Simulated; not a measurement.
# N_i (7-fold void) (−1) in a 120-atom cell of Be3N2 (P6_3/mmc), part 2 of 2

Wanted: the geometry of N_i (7-fold void) at charge −1 in Be3N2 (P6_3/mmc), and the states that it brings. We take a cell of 120 host atoms with 1 N put in.

Plane-wave PAW DFT, PBEsol; relaxation and single points of a defect supercell at fixed charge in a uniform background.

So far: Starting point; Geometry, PBEsol.

### Step 2. Geometry, PBEsol (continued)

Level of this step: plane-wave PAW DFT, PBEsol; relaxation of all atoms of a defect supercell at fixed charge in a uniform background.

The steps of the relaxation:

| step | energy less that of the first step (eV) | largest force component (eV/Å) |
| --- | --- | --- |
| 1 | 0.0000 | 6.1222 |
| 2 | -4.3386 | 5.2729 |
| 3 | -7.1048 | 4.0409 |
| 4 | -8.3161 | 4.1174 |
| 5 | -9.6754 | 4.3949 |
| 6 | -10.8993 | 3.1652 |
| 7 | -11.9949 | 1.7628 |
| 8 | -12.4741 | 1.5955 |
| 9 | -12.5421 | 0.1053 |
| 10 | -12.5479 | 0.0323 |
| 11 | -12.5482 | 0.0064 |

The atoms that moved most (Å, from the sites as typed, ahead of the random displacement, the mean shift of all atoms taken out):

| atom | dx | dy | dz | length |
| --- | --- | --- | --- | --- |
| N121 | 0.000 | 1.066 | -0.425 | 1.148 |
| N110 | 0.000 | 0.545 | -0.436 | 0.698 |
| Be107 | 0.000 | 0.103 | 0.304 | 0.321 |
| Be104 | 0.000 | -0.130 | -0.289 | 0.317 |
| Be97 | 0.001 | -0.181 | 0.130 | 0.223 |
| Be91 | -0.092 | -0.178 | 0.086 | 0.218 |
| Be92 | 0.092 | -0.177 | 0.087 | 0.218 |
| Be63 | -0.001 | 0.154 | -0.116 | 0.193 |

The largest force component ends at 0.0064 eV/Å, within the tolerance of 0.02 eV/Å. The energy fell by 12.55 eV, counted from the randomly displaced start.

Neighbours of N121 at the end:

| atom | distance (Å) |
| --- | --- |
| N110 | 1.426 |
| Be92 | 1.618 |
| Be91 | 1.618 |
| Be97 | 1.650 |
| Be104 | 1.744 |
| Be63 | 2.372 |
| Be99 | 2.510 |
| Be68 | 2.510 |
| N109 | 2.542 |
| N51 | 2.542 |
| N116 | 2.543 |
| N115 | 2.543 |

Among the atoms that came to bonding distance: N110–N121 1.43 Å (from 1.86).

### Step 3. Single point

The relaxed structure is kept and the sampling changed to a 2×2×2 shifted mesh. This run also reports how far each state near the gap is spread.

The sampling is now a 2×2×2 shifted mesh.

The input, qm1.point/input.yaml:

```yaml
crystal:
  checkpoint: "../qm1.relax_smeared.run"
  host: checkpoint
total_charge: -1
basis:
  ecutwfc: 420
  xc_grid: 2
hamiltonian:
  xc: pbesol
kpoints:
  mp_grid: { grid: [2, 2, 2], shift: [0.5, 0.5, 0.5] }
scf:
  occupations: { method: fermi_dirac, width: 0.01 }
  max_iter: 60
output:
  forces: true
  eigenvalues: true
  charged_corrections:
    epsilon: [4.54, 4.54, 5.47]
    static_epsilon: [11.71, 11.71, 32.82]
    defect_position: [0.5, 0.666667, 0.09025]
  eigenstates: { localisation: true }
  populations: true
  band_densities: [{ bands: [v1, v1] }, { bands: [c1, c1] }]
  write_density: true
  write_potential: true
  volumetric_format: npy
  elf: true
checkpoint:
  read: "../qm1.relax_smeared.run"
  write: "../qm1.point.run"
  compress: false
  write_wavefunctions: false
  write_every: 100000
```

Command:

```
dft run input.yaml --threads 4 --pin off --max-ram 7536MiB --backend cpu --events-out ev --progress --plain --runs-dir out
```

Numbers of over 12 decimals in the logs are rounded to 6 here.

Output:

```text
[...]
crystal.checkpoint: the structure is that of <dir>, a `relax` run, at its step 11: its result, under pbesol at a charge of -1 e; 121 atoms read, 0 with a starting moment; crystal.structure_sha256 for this input is
[...]
Crystal: 121 atoms, lattice volume = 812.349 Å³
Basis set: ecut = 420 eV, 15933 PW (Γ), exchange–correlation on 144×144×144 points (8 copies of the dense FFT grid, shifted against one another)
Bands: 316, of which v1, the nominal top of the filled ones, is band 195 counted from 1 (194 counted from 0)
Symmetry: 1 space group operations
[...]
k-points: 4 of 8 (time reversal used)
[...]
Stability of the state it starts from, as read at its close in the unpolarized treatment: not read negative (Ritz values of 1 − χ₀K, real part plus size of imaginary part, from 1.2 to 1.6, by its mixing steps under no symmetry)
[...]
iter 1 solved again at ethr=1.64e-7 eV; its pass at ethr=3.10e-3 eV (dr2=6.41e-4 eV) is discarded
[...]
SCF iter   6: F=-25172.648493 eV  HF=-25172.648493 eV  |F-HF|=6.40e-10  |Δ(HF+E_count)|=   2.28e-9  Δρ=2.52e-7  dr2=8.10e-10  ethr=2.12e-12  ⟨swp⟩=19.8  Hψ=9537  notcnv=0
SCF 1 converged in 6 iterations: F = -25172.648493 eV  dr2 = 8.10e-10
[...]
SCF converged after 6 iterations
Free energy (F): -25172.648493 eV
[...]
Internal energy: -25172.648493 eV  (E = F + TS)
E sigma→0 (E₀):  -25172.648493 eV
Fermi energy:    10.248360 eV
[...]
--- Forces (eV/Å), atoms counted from 1 ---
  atom   1  Be    -0.00460862    -0.00460239    -0.00384436
  atom   2  Be     0.00457812    -0.00549546    -0.00408791
  [... 30 atoms left out ...]
  atom  33  Be    -0.00042733    -0.00793706     0.00193239
  [... 17 atoms left out ...]
  atom  51  N     -0.00682243     0.00094405    -0.00310184
  [... 5 atoms left out ...]
  atom  57  N      0.00036210    -0.00180216    -0.00215091
  [... 33 atoms left out ...]
  atom  91  Be    -0.00115784    -0.00717920    -0.00103390
  atom  92  Be     0.00050917    -0.00689414    -0.00092700
  [... 4 atoms left out ...]
  atom  97  Be     0.00007225    -0.00619479    -0.00090818
  [... 6 atoms left out ...]
  atom 104  Be    -0.00057509    -0.00167705     0.00641574
  [... 4 atoms left out ...]
  atom 109  N      0.00723533     0.00041734    -0.00413040
  [... 5 atoms left out ...]
  atom 115  N     -0.00129041    -0.00080731     0.00021153
  [... 5 atoms left out ...]
  atom 121  N      0.00030603    -0.01312014     0.01205003
  max |Σ_I F_I| component: 6.80e-5 eV/Å
[...]
F Makov-Payne    = n/a  (the rows are of the electrons' constant alone; dft place-levels tells what screens the charge)
[...]
--- Band table (eV) ---
[...]
[... further k-points left out ...]
--- Löwdin populations: 121 sites ---
  site symbol       q [e]
     0     Be      0.5174
     1     Be      0.5174
  [... 30 atoms left out ...]
    32     Be      0.5210
  [... 17 atoms left out ...]
    50      N      6.8080
  [... 5 atoms left out ...]
    56      N      6.8582
  [... 33 atoms left out ...]
    90     Be      0.5043
    91     Be      0.5043
  [... 4 atoms left out ...]
    96     Be      0.5026
  [... 6 atoms left out ...]
   103     Be      0.4971
  [... 4 atoms left out ...]
   108      N      6.8081
  [... 5 atoms left out ...]
   114      N      6.8805
  [... 5 atoms left out ...]
   120      N      6.3378
  spilling = 0.048596 (of n_electrons = 390.000000)
--- Band densities, each state counted as filled ---
  window                                       electrons  max residual (eV)  cut levels
  bands: [v1, v1]                               2.000000             1.2e-9           0
  bands: [c1, c1]                               2.000000             6.4e-6           0
```

The job ended after 97 s (4 threads of Arm Neoverse V2, shared host; peak memory 4.7 GiB; 6.2 min of CPU time).

The column dr2 measures how far the density is from self-consistency, as an energy; F and HF (Harris–Foulkes) agree once it is small.

Under PBEsol at a 2×2×2 shifted mesh the largest force component on this structure is 0.02 eV/Å.

From eigenstates.tsv, first k-point; energies on the run's zero. The participation number counts the atoms that a state is spread over, of 121; bands count from 0.

| spin | band | energy (eV) | occupation | participation | largest share on | share |
| --- | --- | --- | --- | --- | --- | --- |
| both | 189 | 7.419 | 2.00 | 60.1 | N87 | 0.03 |
| both | 190 | 7.462 | 2.00 | 61.8 | N118 | 0.04 |
| both | 191 | 7.544 | 2.00 | 50.6 | N115 | 0.05 |
| both | 192 | 7.779 | 2.00 | 62.5 | N115 | 0.03 |
| both | 193 | 8.416 | 2.00 | 9.9 | N110 | 0.21 |
| both | 194 | 8.641 | 2.00 | 7.9 | N110 | 0.24 |
| both | 195 | 12.312 | 0.00 | 83.0 | Be75 | 0.02 |
| both | 196 | 12.324 | 0.00 | 111.3 | Be7 | 0.01 |
| both | 197 | 12.452 | 0.00 | 69.8 | Be14 | 0.03 |
| both | 198 | 12.871 | 0.00 | 92.7 | Be78 | 0.02 |
| both | 199 | 12.915 | 0.00 | 93.0 | Be7 | 0.02 |

Under PBEsol at the first k-point of a 2×2×2 shifted mesh, the highest filled state is spread over 8 of 121 atoms, and the lowest empty one, 3.67 eV above it, is spread over 83 of 121 atoms.

Valence electrons by atom (Löwdin), nearest atoms first, with the excess over far atoms of the same element, which can also hold differences between inequivalent host sites (the log counts sites from 0):

| atom | distance from the centre (Å) | electrons | excess |
| --- | --- | --- | --- |
| N121 | 1.15 | 6.338 | -0.495 |
| Be97 | 1.51 | 0.503 | -0.018 |
| Be91 | 1.64 | 0.504 | -0.016 |
| Be92 | 1.64 | 0.504 | -0.016 |
| Be33 | 1.74 | 0.521 | 0.000 |
| N51 | 1.96 | 6.808 | -0.025 |
| N109 | 1.96 | 6.808 | -0.025 |
| Be104 | 1.97 | 0.497 | -0.023 |

Smooth density of the highest filled band in the ac plane at fractional y = 0.667, through the centre, with atoms of Be and N within 0.45 Å of it.

Ten steps, logarithmic in the rise over the least value, from '0' (0.00 Å⁻³) to '9' (0.10 Å⁻³), each cell a mean:
```
0110124556742699852000110000
0000012321322367531000000000
0000011100001233210000000000
0000000000001332100000000000
1100000000012553000000000000
1100000000001341000000000011
1000000000000243100000000012
0000000000001232100000000000
0000000000000111000000000000
0000000012100000000000122110
0000000123200000000001354210
0000000013200000000001243100
0000000124310000001101353100
0000000022210000001100233100
0000000000000000013331111100
0000000000000000024543100000
0000000000100001125653210000
0000110000000012468631000000
0000000000000001479841000000
0000000000000000146542100000
0000000000000000111221100000
0001011102210243100000000000
0011023326632688740000100000
0110134558853799862000110000
```
Columns run along a (9.8 Å), rows up along c (9.7 Å). Atoms in or near the plane, at fractional coordinates: Be at (0.16, 0.08), Be at (0.00, 0.58), Be at (0.00, 0.92), Be at (0.16, 0.42), Be at (0.33, 0.26), Be at (0.33, 0.76), N at (0.32, 0.00), N at (0.33, 0.50), N at (0.16, 0.25), N at (0.00, 0.75), Be at (0.65, 0.09), Be at (0.51, 0.59), Be at (0.48, 0.94), Be at (0.66, 0.42) and more.

Smooth density of the lowest empty band in the ac plane at fractional y = 0.667, through the centre, with atoms of Be and N within 0.45 Å of it.

Ten steps, logarithmic in the rise over the least value, from '0' (0.00 × 1e-2 Å⁻³) to '9' (3.03 × 1e-2 Å⁻³), each cell a mean:
```
3222333588741223455544444213
1233333345334345566654211222
2333333345555435666654301222
2332233567765434555554322222
4321113567765554444433332223
4310000234433454211111111113
5310001357754444443322222114
3321123567766435666554333222
1222223455666536777765422332
1222222234445547777765311232
3322222478743435677765443212
5432222589962223456543455334
6654232479862222234322454456
7766445445532322222232223567
7776346655433322211333223567
6665345677654322112333333556
4444444567642111124532333344
1124553344320000014421111111
3344555567643111124432222223
5655345677654332222332223455
6766335555554443311332213466
7766434333234444311332102466
6654332467632333113322332456
5432223689851211234423455335
```
Columns run along a (9.8 Å), rows up along c (9.7 Å). Atoms in or near the plane, at fractional coordinates: Be at (0.16, 0.08), Be at (0.00, 0.58), Be at (0.00, 0.92), Be at (0.16, 0.42), Be at (0.33, 0.26), Be at (0.33, 0.76), N at (0.32, 0.00), N at (0.33, 0.50), N at (0.16, 0.25), N at (0.00, 0.75), Be at (0.65, 0.09), Be at (0.51, 0.59), Be at (0.48, 0.94), Be at (0.66, 0.42) and more.

Valence density in the ac plane at fractional y = 0.667, through the centre, with atoms of Be and N within 0.45 Å of it. It is the smooth field of the valence electrons, not physical close to the nuclei.

Values in e/Å³, 13 rows by 16 columns, each cell a mean:
```
0.2 0.2 0.1 0.3 1.3 2.0 0.8 0.2 0.3 0.2 0.1 0.2 1.1 2.1 1.0 0.3
0.4 0.2 0.1 0.1 0.2 0.3 0.3 0.4 0.5 0.2 0.1 0.1 0.2 0.3 0.2 0.3
2.1 0.6 0.1 0.1 0.2 0.1 0.5 1.9 2.5 0.7 0.1 0.1 0.2 0.1 0.4 1.7
2.6 0.7 0.1 0.1 0.2 0.1 0.5 1.8 2.3 0.6 0.1 0.1 0.2 0.1 0.5 2.1
0.5 0.2 0.1 0.1 0.2 0.2 0.2 0.4 0.4 0.2 0.1 0.1 0.2 0.2 0.2 0.5
0.2 0.2 0.1 0.2 0.8 1.6 0.8 0.2 0.2 0.2 0.1 0.2 0.7 1.5 0.8 0.2
0.2 0.3 0.2 0.3 1.6 3.2 1.4 0.3 0.2 0.2 0.2 0.3 1.5 3.2 1.5 0.3
0.1 0.2 0.2 0.2 0.5 0.8 0.4 0.1 0.1 0.2 0.2 0.2 0.5 0.8 0.4 0.1
0.1 0.4 1.0 0.8 0.3 0.2 0.2 0.1 0.1 0.4 1.1 0.9 0.3 0.2 0.2 0.1
0.1 0.9 3.2 2.3 0.5 0.1 0.2 0.1 0.1 0.8 3.1 2.5 0.6 0.1 0.2 0.1
0.1 0.4 1.4 1.0 0.3 0.2 0.2 0.1 0.1 0.4 1.2 0.9 0.3 0.2 0.2 0.1
0.1 0.2 0.2 0.3 0.4 0.5 0.2 0.1 0.2 0.4 0.3 0.2 0.4 0.5 0.3 0.1
0.2 0.2 0.2 0.4 1.8 2.8 1.0 0.3 0.5 0.5 0.3 0.3 1.5 2.8 1.2 0.3
```
Columns run along a (9.8 Å), rows up along c (9.7 Å). Atoms in or near the plane, at fractional coordinates: Be at (0.16, 0.08), Be at (0.00, 0.58), Be at (0.00, 0.92), Be at (0.16, 0.42), Be at (0.33, 0.26), Be at (0.33, 0.76), N at (0.32, 0.00), N at (0.33, 0.50), N at (0.16, 0.25), N at (0.00, 0.75), Be at (0.65, 0.09), Be at (0.51, 0.59), Be at (0.48, 0.94), Be at (0.66, 0.42) and more.

From the caveats of place-levels on the PBEsol run of this state at a 2×2×2 shifted mesh, each cut to its opening words:

- charge −1: it parts from the run at its places by a charge that spreads by about 1.5 Å along one vector (1.5 Å or more is wide), by its potential at epsilon [4.54, 4.54, [...]
- charge −1: the far atoms show a dipole or second moment of the defect's charge, for which the correction takes or leaves out 0.641 eV: further moments aren't read, and [...]
- charge −1: its displacements don't fall off away from the defect: farther atoms stand 0.018 Å off the host's places

### Step 4. Results

```
charge                                                                 : −1
total moment                                                           : none, the run has no spin polarisation
energy gained in the first finished relaxation of this state as set up : 12.55 eV, from the start as set up
largest displacement from the places given at the start                : 1.15 Å
neighbours of N121                                                     : N 1.43, Be 1.62, Be 1.62, Be 1.65, Be 1.74, Be 2.37 Å
highest filled state at the first k-point                              : spread over 8 of 121 atoms
lowest empty state at the first k-point                                : 3.67 eV above it, spread over 83 of 121 atoms
```

What this shows: At charge −1 the cell relaxes by 12.55 eV from its start (a figure that depends in part on that start) in its first finished relaxation; after the last one (PBEsol) atoms stand up to 1.15 Å from the places given at the start; at the first k-point the highest filled state is spread over 8 of 121 atoms and the lowest empty one lies 3.67 eV above it. place-levels (PBEsol) holds charge −1 at 0 μB (lowest) and 2 μB (4.37 eV over the lowest), and puts (0/−1) at 0.82 eV and (−1/−2) at 5.27 eV (no change of the lowest state) above the valence top, with a gap of 3.25 eV. The energy fell by 12.548 eV from the randomly displaced start; against the sites as typed, N121 ends farthest off, by 1.15 Å, once the mean shift is taken out. N121 ends 1.15 Å from where it was put, so the defect's name tells the start alone. Against a neutral run at the same places, place-levels reads the difference in charge as wide (1.52 Å where it is widest against the cell, wide from 1.47 Å); the carrier so read can be that of either run. Fixed occupations did not converge here, and a width of 0.01 eV did. Keep in mind: PBEsol makes the gap too small and tends to spread out bound carriers.

[Logs are printed without paths, hosts, clocks, repeated set-up lines and the standing remarks that a program may print on its own settings, such as how far it seeks lower states.]

[Hosts, paths, dates, database ids (printed as entryN), source tags and the programs' standing remarks are cut or masked in the printed files.]

[A defect's name tells the site on which it was built; relaxed atoms can leave that site.]

[For some hosts the program warned that the k-mesh of the response run may be too coarse for force constants and the static dielectric constant; such warnings are not shown here.]
